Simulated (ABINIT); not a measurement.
# CaF2 (Fluorite): G0W0 in ABINIT against the screening cutoff in the self-energy

How does the gap of CaF2 (Fluorite) converge in the screening cutoff in the self-energy?

Method: PBE and many-body steps on it, plane waves, in ABINIT 10.8.3.

Report form: the programs' logs are mostly left out.

## Step 1: The structure

The structure is cubic, space group Fm-3m (No. 225). Conventional cell: a = 5.462 Å, b = 5.462 Å, c = 5.462 Å, α = 90.00°, β = 90.00°, γ = 90.00°. Nearest to Ca lie 8 F at 2.37 Å. Nearest to F lie 4 Ca at 2.37 Å. Farther neighbours and most contacts between anions are not listed.

The cell and positions come from the Crystallography Open Database and are kept as given unless a step says otherwise.

## Step 2: Screening, 4×4×4 mesh, 273 bands, screening to 272.1 eV

This step: ABINIT 10.8.3; RPA screening on PBE, plane waves, norm-conserving pseudopotentials.

The RPA dielectric matrix is built and inverted for each q.

Contents of run.abi:

```
acell 3*1.0 Angstrom
rprim 
  0.000000000000 2.731000000000 2.731000000000
  2.731000000000 0.000000000000 2.731000000000
  2.731000000000 2.731000000000 -0.000000000000
ntypat 2
znucl 20 9
natom 3
typat 1 2 2
xred 
  0.000000000000 0.000000000000 0.000000000000
  0.250000000000 0.250000000000 0.250000000000
  0.750000000000 0.750000000000 0.750000000000
pp_dirpath "pseudos"
pseudos "Ca.upf, F.upf"
ecut 36
ngkpt 4 4 4
nshiftk 1
shiftk 0 0 0
kptopt 1
chksymbreak 0
istwfk *1
occopt 1
irdwfk 1
optdriver 3
nband 273
ecuteps 10
inclvkb 2
awtr 1
symchi 1
indata_prefix "in"
outdata_prefix "out"
tmpdata_prefix "tmp"
```

Run with:

```
$ OMP_NUM_THREADS=1 mpirun -n 8 abinit run.abi > log
```

Run time: 53 s. Hardware: 8 MPI ranks of Arm Neoverse V2, shared host; peak memory 2.1 GiB; 7 min of CPU time.

Numbers from this step:

* ε∞ with local fields, on this mesh, along the program's q direction: 2.177
* the same without local fields: 2.366
* plasma frequency: 28.50 eV
* plane waves in the screening matrix: 411

Local fields lower ε∞ by 8 %. On a Γ-centred mesh this coarse the value itself is usually too large, while a short band sum pulls it down.

## Step 3: 1 Ha

This step: G0W0 on PBE, plane waves, norm-conserving pseudopotentials.

Edit run.abi of step 2 so:

```diff
@@ -24,8 +24,17 @@
 irdwfk 1
-optdriver 3
+optdriver 4
 nband 273
-ecuteps 10
-inclvkb 2
-awtr 1
-symchi 1
+gwcalctyp 0
+ecutsigx 36
+symsigma 1
+nkptgw 2
+kptgw 
+  0.5000000000 0.5000000000 0.0000000000
+  0.0000000000 0.0000000000 0.0000000000
+bdgw 
+  10 14
+  10 15
+ecuteps 1
+irdscr 1
+ppmodel 1
 indata_prefix "in"
```

It took 2.8 s on 8 MPI ranks; peak memory 0.16 GiB; 22 s of CPU time.

This step gave:

```
G0W0 gap on the points computed              : 11.75 eV
starting gap on the mesh                     : 7.332 eV
k of the valence top                         : 0.5, 0.5, 0
k of the conduction bottom                   : 0, 0, 0
Z at the valence top                         : 0.876
Z at the conduction bottom                   : 0.899
least direct G0W0 gap on the computed points : 12.03 eV
```

## Step 4: 2 Ha

Edit run.abi of step 3 so:

```diff
@@ -36,3 +36,3 @@
   10 15
-ecuteps 1
+ecuteps 2
 irdscr 1
```

Run time: 2.9 s. Hardware: 8 MPI ranks; peak memory 0.16 GiB; 22 s of CPU time.

Numbers from this step:

```yaml
g0w0_gap_on_the_points_computed: 11.21 eV
starting_gap_on_the_mesh: 7.332 eV
k_of_the_valence_top: 0.5, 0.5, 0
k_of_the_conduction_bottom: 0, 0, 0
z_at_the_valence_top: 0.861
z_at_the_conduction_bottom: 0.897
least_direct_g0w0_gap_on_the_computed_points: 11.53 eV
```

## Step 5: 3.5 Ha

The self-energy is evaluated for the states that the input lists, and the levels follow from it, in one-shot runs by the linearised quasiparticle equation.

Edit run.abi of step 4 so:

```diff
@@ -36,3 +36,3 @@
   10 15
-ecuteps 2
+ecuteps 3.5
 irdscr 1
```

Elapsed: 3.3 s, on 8 MPI ranks; peak memory 1.3 GiB; 25 s of CPU time.

This step gave:

```yaml
g0w0_gap_on_the_points_computed: 10.56 eV
starting_gap_on_the_mesh: 7.332 eV
k_of_the_valence_top: 0.5, 0.5, 0
k_of_the_conduction_bottom: 0, 0, 0
least_direct_g0w0_gap_on_the_computed_points: 10.87 eV
```

The gap on the mesh goes from 7.33 eV to 10.56 eV, a correction of +3.23 eV.

## Step 6: 5 Ha

Edit run.abi of step 5 so:

```diff
@@ -36,3 +36,3 @@
   10 15
-ecuteps 3.5
+ecuteps 5
 irdscr 1
```

The job ended after 5.7 s (8 MPI ranks; peak memory 1.2 GiB).

This step gave:

- G0W0 gap on the points computed: 10.39 eV
- starting gap on the mesh: 7.332 eV
- k of the valence top: 0.5, 0.5, 0
- k of the conduction bottom: 0, 0, 0
- least direct G0W0 gap on the computed points: 10.71 eV

Against the run before, the gap moves by −0.175 eV.

## Step 7: 7.5 Ha

Edit run.abi of step 6 so:

```diff
@@ -36,3 +36,3 @@
   10 15
-ecuteps 5
+ecuteps 7.5
 irdscr 1
```

It took 15 s on 8 MPI ranks; peak memory 2 GiB.

This step gave:

```
G0W0 gap on the points computed              : 10.41 eV
starting gap on the mesh                     : 7.332 eV
k of the valence top                         : 0.5, 0.5, 0
k of the conduction bottom                   : 0, 0, 0
least direct G0W0 gap on the computed points : 10.73 eV
```

Against the run before, the gap moves by +0.022 eV.

## Step 8: 10 Ha

Edit run.abi of step 7 so:

```diff
@@ -36,3 +36,3 @@
   10 15
-ecuteps 7.5
+ecuteps 10
 irdscr 1
```

Wall time 28 s (8 MPI ranks); peak memory 2.4 GiB.

This step gave:

```
G0W0 gap on the points computed              : 10.41 eV
starting gap on the mesh                     : 7.332 eV
k of the valence top                         : 0.5, 0.5, 0
k of the conduction bottom                   : 0, 0, 0
least direct G0W0 gap on the computed points : 10.73 eV
```

Against the run before, the gap moves by +0.002 eV.

## Step 9: Side by side

Times are wall times on 8 MPI ranks of Arm Neoverse V2, shared host, good to a factor of about two. A run's time includes the screening step that it read.

```tsv
run	mesh	bands	screening cutoff (eV)	DFT gap (eV)	gap on the mesh (eV)	direct (eV)	ε∞ used	time
1 Ha	4×4×4	273	27.2	7.332	11.747	12.027	2.18	56 s
2 Ha	4×4×4	273	54.4	7.332	11.209	11.529	2.18	56 s
3.5 Ha	4×4×4	273	95.2	7.332	10.562	10.868	2.18	56 s
5 Ha	4×4×4	273	136.1	7.332	10.387	10.706	2.18	58 s
7.5 Ha	4×4×4	273	204.1	7.332	10.409	10.728	2.18	67 s
10 Ha	4×4×4	273	272.1	7.332	10.411	10.730	2.18	81 s
```

## Step 10: What came out

```json
{
  "1 Ha": "11.747 eV",
  "2 Ha": "11.209 eV",
  "3.5 Ha": "10.562 eV",
  "5 Ha": "10.387 eV",
  "7.5 Ha": "10.409 eV",
  "10 Ha": "10.411 eV",
  "known limits": "not at the basis limit; coarse k mesh"
}
```

In words: The setting moved: screening cutoff in the self-energy. From 1 Ha to 10 Ha the gap moves by −1.34 eV, not steadily: it passes through 10.39 eV. It holds to 0.03 eV from 5 Ha on. Bands and screening cutoff are coupled, so a series along one setting does not show full convergence. Bands and cutoff are finite, so the gap is not at the basis limit. The miss can reach some tenths of an eV and take either sign; the mesh is an error of its own. In the G0W0 runs levels were corrected at 2 k points alone, so a gap called «on the mesh» is the least over those, and an edge elsewhere would be missed. The 4×4×4 mesh is coarse for this cell, which bears on the long-range parts of exchange and screening.

[Paths, hosts, dates, memory and timing lines, banners, echoed tables and standing remarks are left out of the program output.]

[Logs are printed without paths, hosts, clocks, repeated set-up lines and the standing remarks that a program may print on its own settings, such as how far it seeks lower states.]

[Runs of the session that timed out or met a known fault of the program may be left out.]

[Hosts, paths, dates, database ids (printed as entryN), source tags and the programs' standing remarks are cut or masked in the printed files.]

[G0W0 gaps are taken among the corrected bands and points alone; a level outside them can change the order at an edge.]

[Where the unnamed code stands beside ABINIT at settings called matched, ABINIT's density can come from a denser mesh and the files from another edition; pairs whose starting gaps differed by over 0.03 eV were left out, so agreement reads better than it is.]
